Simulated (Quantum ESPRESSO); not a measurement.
## PbSe (Clausthalite): modes at Γ and the response to a field

Aim: the zone-centre modes of PbSe (Clausthalite).

Program: Quantum ESPRESSO 7.5. Level of theory: DFT PBE, scalar-relativistic, plane waves, PseudoDojo norm-conserving pseudopotentials. Results are calculated unless marked as measured.

## Step 1: Set-up

The structure is cubic, space group Fm-3m (No. 225). Conventional cell: a = 6.121 Å, b = 6.121 Å, c = 6.121 Å, α = 90.00°, β = 90.00°, γ = 90.00°. Nearest to Pb lie 6 Se at 3.06 Å. Se has 6 Pb at 3.06 Å nearest. Farther neighbours and most contacts between anions are not listed.

## Step 2: A first look

A cheap run with smearing and empty bands tells whether the crystal has a gap, which decides between fixed occupations and smearing later on.

File probe.in:

```
&CONTROL
  calculation = 'scf'
  prefix      = 'x'
  outdir      = './tmp'
  pseudo_dir  = './pseudo'
  tprnfor     = .true.
  tstress     = .true.
  verbosity   = 'high'
/
&SYSTEM
  ibrav       = 0
  nat         = 2
  ntyp        = 2
  ecutwfc     = 95.0
  occupations = 'smearing'
  smearing    = 'gaussian'
  degauss     = 0.01
/
&ELECTRONS
  conv_thr         = 1.0d-07
  mixing_beta      = 0.7
  electron_maxstep = 100
/
ATOMIC_SPECIES
 Pb    207.2000  Pb.upf
 Se     78.9710  Se.upf
CELL_PARAMETERS angstrom
    -3.060650000    0.000000000    3.060650000
     0.000000000    3.060650000    3.060650000
    -3.060650000    3.060650000    0.000000000
ATOMIC_POSITIONS crystal
 Pb     0.000000000   0.000000000   0.000000000
 Se     0.500000000   0.500000000   0.500000000
K_POINTS automatic
 6 6 6 0 0 0
```

Launch:

```console
> OMP_NUM_THREADS=1 mpirun -n 8 pw.x -nk 8 -in probe.in > probe.out
```

The program printed:

```text
[banners, grids, parts of the stress and lines that vanish by symmetry left out]
Program PWSCF v.7.5
     Message from routine setup:
     using ibrav=0 with symmetry is DISCOURAGED, use correct ibrav instead
[...]
kinetic-energy cutoff     =      95.0000  Ry
     charge density cutoff     =     380.0000  Ry
     scf convergence threshold =      1.0E-07
[...]
Exchange-correlation= PBE
                           (   1   4   3   4   0   0   0)
[...]
48 Sym. Ops., with inversion, found
[...]
(     0          1          0      )
                  (     0          0          1      )
[...]
(  0.0000000  1.0000000  0.0000000 )
                  ( -0.0000000 -0.0000000  1.0000000 )
[...]
(     1          0         -1      )
                  (     0          0         -1      )
[...]
( -0.0000000 -1.0000000 -0.0000000 )
[...]
(     0          1         -1      )
                  (     0          1          0      )
[...]
( -1.0000000  0.0000000  0.0000000 )
                  (  0.0000000  1.0000000 -0.0000000 )
[...]
number of k points=    16  Gaussian smearing, width (Ry)=  0.0100
[...]
End of self-consistent calculation
[...]
the Fermi energy is     9.6380 ev
!    total energy              =    -383.31958699 Ry
[...]
convergence has been achieved in   7 iterations
[...]
atom    1 type  1   force =    -0.00000000   -0.00000000   -0.00000000
     atom    2 type  2   force =    -0.00000000   -0.00000000    0.00000000
[...]
Total force =     0.000000     Total SCF correction =     0.000000
[...]
total   stress  (Ry/bohr**3)                   (kbar)     P=       23.34
[...]
XML data file, charge density, pseudopotentials, collected wavefunctions

   JOB DONE.
```

It took 6.4 s on 8 MPI ranks of Arm Neoverse V1, shared host.

This step gave:

| Quantity | Value |
| --- | --- |
| volume per atom | 28.67 Å³ |
| pressure | 2.334 GPa |
| gap on the k-mesh | 0.2975 eV |

A gap of 0.30 eV on this mesh is too small to trust, so smearing is kept; the start stands at 2.3 GPa.

## Step 3: Relaxation

The relaxation runs at a cutoff a fifth above that of the response, since stress converges more slowly with the basis than frequencies do. Forces and stress are brought to rest with tight thresholds.

File relax.in:

```
&CONTROL
  calculation   = 'vc-relax'
  prefix        = 'x'
  outdir        = './tmp'
  pseudo_dir    = './pseudo'
  tprnfor       = .true.
  tstress       = .true.
  forc_conv_thr = 2.0d-05
  etot_conv_thr = 1.0d-07
  nstep         = 40
/
&SYSTEM
  ibrav       = 0
  nat         = 2
  ntyp        = 2
  ecutwfc     = 114
  occupations = 'smearing'
  smearing    = 'gaussian'
  degauss     = 0.002
/
&ELECTRONS
  conv_thr         = 1.0d-11
  mixing_beta      = 0.7
  electron_maxstep = 100
/
&IONS
/
&CELL
  press_conv_thr = 0.2
/
ATOMIC_SPECIES
 Pb    207.2000  Pb.upf
 Se     78.9710  Se.upf
CELL_PARAMETERS angstrom
    -3.060650000    0.000000000    3.060650000
     0.000000000    3.060650000    3.060650000
    -3.060650000    3.060650000    0.000000000
ATOMIC_POSITIONS crystal
 Pb     0.000000000   0.000000000   0.000000000
 Se     0.500000000   0.500000000   0.500000000
K_POINTS automatic
 10 10 10 0 0 0
```

Launch:

```console
> OMP_NUM_THREADS=1 mpirun -n 8 pw.x -nk 8 -in relax.in > relax.out
```

The program printed:

```text
[banners, grids, parts of the stress and lines that vanish by symmetry left out]
[banner, memory and clock lines left out]
Program PWSCF v.7.5

[...]
kinetic-energy cutoff     =     114.0000  Ry
     charge density cutoff     =     456.0000  Ry
     scf convergence threshold =      1.0E-11
[...]
energy convergence thresh.=      1.0E-07
     force convergence thresh. =      2.0E-05
     press convergence thresh. =      2.0E-01
     Exchange-correlation= PBE
                           (   1   4   3   4   0   0   0)
[...]
48 Sym. Ops., with inversion, found
[...]
number of k points=    47  Gaussian smearing, width (Ry)=  0.0020
[...]
End of self-consistent calculation
[...]
the Fermi energy is     9.6244 ev
!    total energy              =    -383.31933144 Ry
[...]
convergence has been achieved in  11 iterations
[...]
atom    1 type  1   force =    -0.00000000    0.00000000    0.00000000
     atom    2 type  2   force =     0.00000000    0.00000000   -0.00000000
     Total force =     0.000000     Total SCF correction =     0.000000
[...]
total   stress  (Ry/bohr**3)                   (kbar)     P=       24.28
[...]
number of bfgs steps    =   0
[...]
CELL_PARAMETERS (angstrom)
[...]
ATOMIC_POSITIONS (crystal)
Pb               0.0000000000        0.0000000000        0.0000000000
Se               0.5000000000        0.5000000000        0.5000000000
[...]
New effective cutoffs (rho, wfc):  451.80  113.06
[...]
End of self-consistent calculation
[...]
the Fermi energy is     9.4133 ev
!    total energy              =    -383.32001132 Ry
[...]
convergence has been achieved in   8 iterations
[...]
atom    1 type  1   force =     0.00000000   -0.00000000    0.00000000
     atom    2 type  2   force =     0.00000000    0.00000000    0.00000000
     Total force =     0.000000     Total SCF correction =     0.000000
[...]
total   stress  (Ry/bohr**3)                   (kbar)     P=       17.38
[...]
number of bfgs steps    =   1
[...]
CELL_PARAMETERS (angstrom)
[...]
ATOMIC_POSITIONS (crystal)
Pb               0.0000000000        0.0000000000       -0.0000000000
Se               0.5000000000        0.5000000000        0.5000000000
[...]
New effective cutoffs (rho, wfc):  447.74  112.04
[...]
End of self-consistent calculation
[...]
the Fermi energy is     9.2946 ev
!    total energy              =    -383.32051053 Ry
[...]
convergence has been achieved in   9 iterations
[...]
atom    1 type  1   force =     0.00000000    0.00000000    0.00000000
     atom    2 type  2   force =    -0.00000000   -0.00000000   -0.00000000
     Total force =     0.000000     Total SCF correction =     0.000000
[...]
total   stress  (Ry/bohr**3)                   (kbar)     P=       10.23
[...]
number of bfgs steps    =   2
[...]
CELL_PARAMETERS (angstrom)
[...]
ATOMIC_POSITIONS (crystal)
[...]
New effective cutoffs (rho, wfc):  441.91  110.58
[...]
End of self-consistent calculation
[...]
the Fermi energy is     8.9671 ev
!    total energy              =    -383.32079505 Ry
[...]
convergence has been achieved in   9 iterations
[...]
atom    1 type  1   force =    -0.00000000   -0.00000000   -0.00000000
     atom    2 type  2   force =     0.00000000    0.00000000    0.00000000
     Total force =     0.000000     Total SCF correction =     0.000000
[...]
total   stress  (Ry/bohr**3)                   (kbar)     P=        0.56
[...]
number of bfgs steps    =   3
[...]
CELL_PARAMETERS (angstrom)
[...]
ATOMIC_POSITIONS (crystal)
[...]
New effective cutoffs (rho, wfc):  441.57  110.50
[...]
End of self-consistent calculation
[...]
the Fermi energy is     8.9483 ev
!    total energy              =    -383.32079596 Ry
[...]
convergence has been achieved in   7 iterations
[...]
atom    1 type  1   force =    -0.00000000    0.00000000    0.00000000
     atom    2 type  2   force =     0.00000000    0.00000000    0.00000000
     Total force =     0.000000     Total SCF correction =     0.000000
[...]
total   stress  (Ry/bohr**3)                   (kbar)     P=        0.02
[...]
number of bfgs steps    =   4
[...]
small trust_radius: resetting bfgs history
[...]
CELL_PARAMETERS (angstrom)
[...]
ATOMIC_POSITIONS (crystal)
[...]
New effective cutoffs (rho, wfc):  441.57  110.50
[...]
End of self-consistent calculation
[...]
the Fermi energy is     8.9481 ev
!    total energy              =    -383.32079596 Ry
[...]
convergence has been achieved in   3 iterations
[...]
atom    1 type  1   force =     0.00000000    0.00000000   -0.00000000
     atom    2 type  2   force =    -0.00000000   -0.00000000    0.00000000
     Total force =     0.000000     Total SCF correction =     0.000000
[...]
total   stress  (Ry/bohr**3)                   (kbar)     P=        0.02
[...]
bfgs converged in   6 scf cycles and   5 bfgs steps
[...]
End of BFGS Geometry Optimization
     Final enthalpy           =    -383.3207959620 Ry
     File ./tmp/x.bfgs deleted, as requested
[...]
CELL_PARAMETERS (angstrom)
[...]
ATOMIC_POSITIONS (crystal)
Pb               0.0000000000       -0.0000000000        0.0000000000
Se               0.5000000000        0.5000000000        0.5000000000
[...]
Final scf calculation at the relaxed structure.
[...]
kinetic-energy cutoff     =     114.0000  Ry
     charge density cutoff     =     456.0000  Ry
     scf convergence threshold =      1.0E-13
[...]
press convergence thresh. =      2.0E-01
     Exchange-correlation= PBE
                           (   1   4   3   4   0   0   0)
[...]
48 Sym. Ops., with inversion, found
[...]
number of k points=    47  Gaussian smearing, width (Ry)=  0.0020
[...]
c_bands:  1 eigenvalues not converged
[...]
End of self-consistent calculation
[...]
the Fermi energy is     8.9481 ev
!    total energy              =    -383.32080171 Ry
[...]
convergence has been achieved in  12 iterations
[...]
atom    1 type  1   force =     0.00000000    0.00000000   -0.00000000
     atom    2 type  2   force =    -0.00000000   -0.00000000    0.00000000
     Total force =     0.000000     Total SCF correction =     0.000000
[...]
total   stress  (Ry/bohr**3)                   (kbar)     P=        0.02
[...]
XML data file, charge density, pseudopotentials, collected wavefunctions
```

Elapsed: 2.1 min, on 8 MPI ranks; 16 min of CPU time.

Relaxation path:

```tsv
step	energy less that of the first step (eV)	largest force (eV/Å)	pressure (GPa)	volume (Å³)
1	0.0000	0.0000	2.43	57.34
2	-0.0093	0.0000	1.74	58.05
3	-0.0160	0.0000	1.02	58.85
4	-0.0199	0.0000	0.06	60.01
5	-0.0199	0.0000	0.00	60.08
6	-0.0199	0.0000	0.00	60.08
7	-0.0200	0.0000	0.00	60.08
```

```tsv
conventional cell, symmetrised	before	after	change
a (Å)	6.121	6.217	+1.6 %
b (Å)	6.121	6.217	+1.6 %
c (Å)	6.121	6.217	+1.6 %
volume (Å³/atom)	28.67	30.04	+4.8 %
```

Final coordinates:

```xyz
2
Lattice="-3.1087 0.0000 3.1087 0.0000 3.1087 3.1087 -3.1087 3.1087 0.0000" Properties=species:S:1:pos:R:3 pbc="T T T"
Pb    0.0000    0.0000    0.0000
Se   -3.1087    3.1087    3.1087
```

The last row of the table of steps is pw.x's closing run on a basis chosen anew for the final cell, so its energy can jump.

This step gave:

```
volume per atom   : 30.04 Å³
pressure          : 0.002 GPa
gap on the k-mesh : 0.4405 eV
```

The volume changes by +4.8 % from the cell with which this run began.

## Step 4: Ground state

The response is built on this ground state, so it is converged far tighter than an energy would need. Smearing stays on, as the first look found no gap above 0.3 eV.

File scf.in:

```
&CONTROL
  calculation = 'scf'
  prefix      = 'x'
  outdir      = './tmp'
  pseudo_dir  = './pseudo'
  tprnfor     = .true.
  tstress     = .true.
/
&SYSTEM
  ibrav       = 0
  nat         = 2
  ntyp        = 2
  ecutwfc     = 95.0
  occupations = 'smearing'
  smearing    = 'gaussian'
  degauss     = 0.002
/
&ELECTRONS
  conv_thr         = 1.0d-12
  mixing_beta      = 0.7
  electron_maxstep = 100
/
ATOMIC_SPECIES
 Pb    207.2000  Pb.upf
 Se     78.9710  Se.upf
CELL_PARAMETERS angstrom
    -3.108669906    0.000000000    3.108669906
     0.000000000    3.108669906    3.108669906
    -3.108669906    3.108669906    0.000000000
ATOMIC_POSITIONS crystal
 Pb     0.000000000   0.000000000   0.000000000
 Se     0.500000000   0.500000000   0.500000000
K_POINTS automatic
 12 12 12 0 0 0
```

Launch:

```console
> OMP_NUM_THREADS=1 mpirun -n 8 pw.x -nk 8 -in scf.in > scf.out
```

The program printed:

```text
[banners, grids, parts of the stress and lines that vanish by symmetry left out]
[banner, memory and clock lines left out]
Program PWSCF v.7.5

[...]
kinetic-energy cutoff     =      95.0000  Ry
     charge density cutoff     =     380.0000  Ry
     scf convergence threshold =      1.0E-12
[...]
Exchange-correlation= PBE
                           (   1   4   3   4   0   0   0)
[...]
48 Sym. Ops., with inversion, found
[...]
number of k points=    72  Gaussian smearing, width (Ry)=  0.0020
[...]
End of self-consistent calculation
[...]
the Fermi energy is     8.9483 ev
!    total energy              =    -383.32076248 Ry
[...]
convergence has been achieved in  12 iterations
[...]
atom    1 type  1   force =    -0.00000000   -0.00000000   -0.00000000
     atom    2 type  2   force =     0.00000000    0.00000000   -0.00000000
     Total force =     0.000000     Total SCF correction =     0.000000
[...]
total   stress  (Ry/bohr**3)                   (kbar)     P=        0.05
[...]
XML data file, charge density, pseudopotentials, collected wavefunctions
```

Elapsed: 34 s, on 8 MPI ranks.

Numbers from this step:

| Quantity | Value |
| --- | --- |
| pressure | 0.005 GPa |

The cell stands at 0.005 GPa, close enough for phonons.

## Step 5: Self-consistent run for the response

The smeared run left no partial occupations, so the cell has a gap; with fixed occupations the field response becomes possible.

scf.in, as its differences from that of step 4:

```diff
@@ -13,5 +13,4 @@
   ecutwfc     = 95.0
-  occupations = 'smearing'
-  smearing    = 'gaussian'
-  degauss     = 0.002
+  occupations = 'fixed'
+  nbnd        = 17
 /
```

The program printed:

```text
[banners, grids, parts of the stress and lines that vanish by symmetry left out]
[banner, memory and clock lines left out]
Program PWSCF v.7.5

[...]
kinetic-energy cutoff     =      95.0000  Ry
     charge density cutoff     =     380.0000  Ry
     scf convergence threshold =      1.0E-12
[...]
Exchange-correlation= PBE
                           (   1   4   3   4   0   0   0)
[...]
48 Sym. Ops., with inversion, found
[...]
number of k points=    72
[...]
End of self-consistent calculation
[...]
highest occupied, lowest unoccupied level (ev):     8.6927    9.1332
!    total energy              =    -383.32076248 Ry
[...]
convergence has been achieved in  13 iterations
[...]
atom    1 type  1   force =    -0.00000000   -0.00000000   -0.00000000
     atom    2 type  2   force =     0.00000000    0.00000000    0.00000000
     Total force =     0.000000     Total SCF correction =     0.000000
[...]
total   stress  (Ry/bohr**3)                   (kbar)     P=        0.05
[...]
XML data file, charge density, pseudopotentials, collected wavefunctions
```

Wall time 33 s (8 MPI ranks).

[end of part 1 of 4]

[Host names and launcher messages were left out of these logs when they were recorded.]

[Logs are printed without paths, hosts, clocks, repeated set-up lines and the standing remarks that a program may print on its own settings, such as how far it seeks lower states.]

[Hosts, paths, dates, database ids (printed as entryN), source tags and the programs' standing remarks are cut or masked in the printed files.]
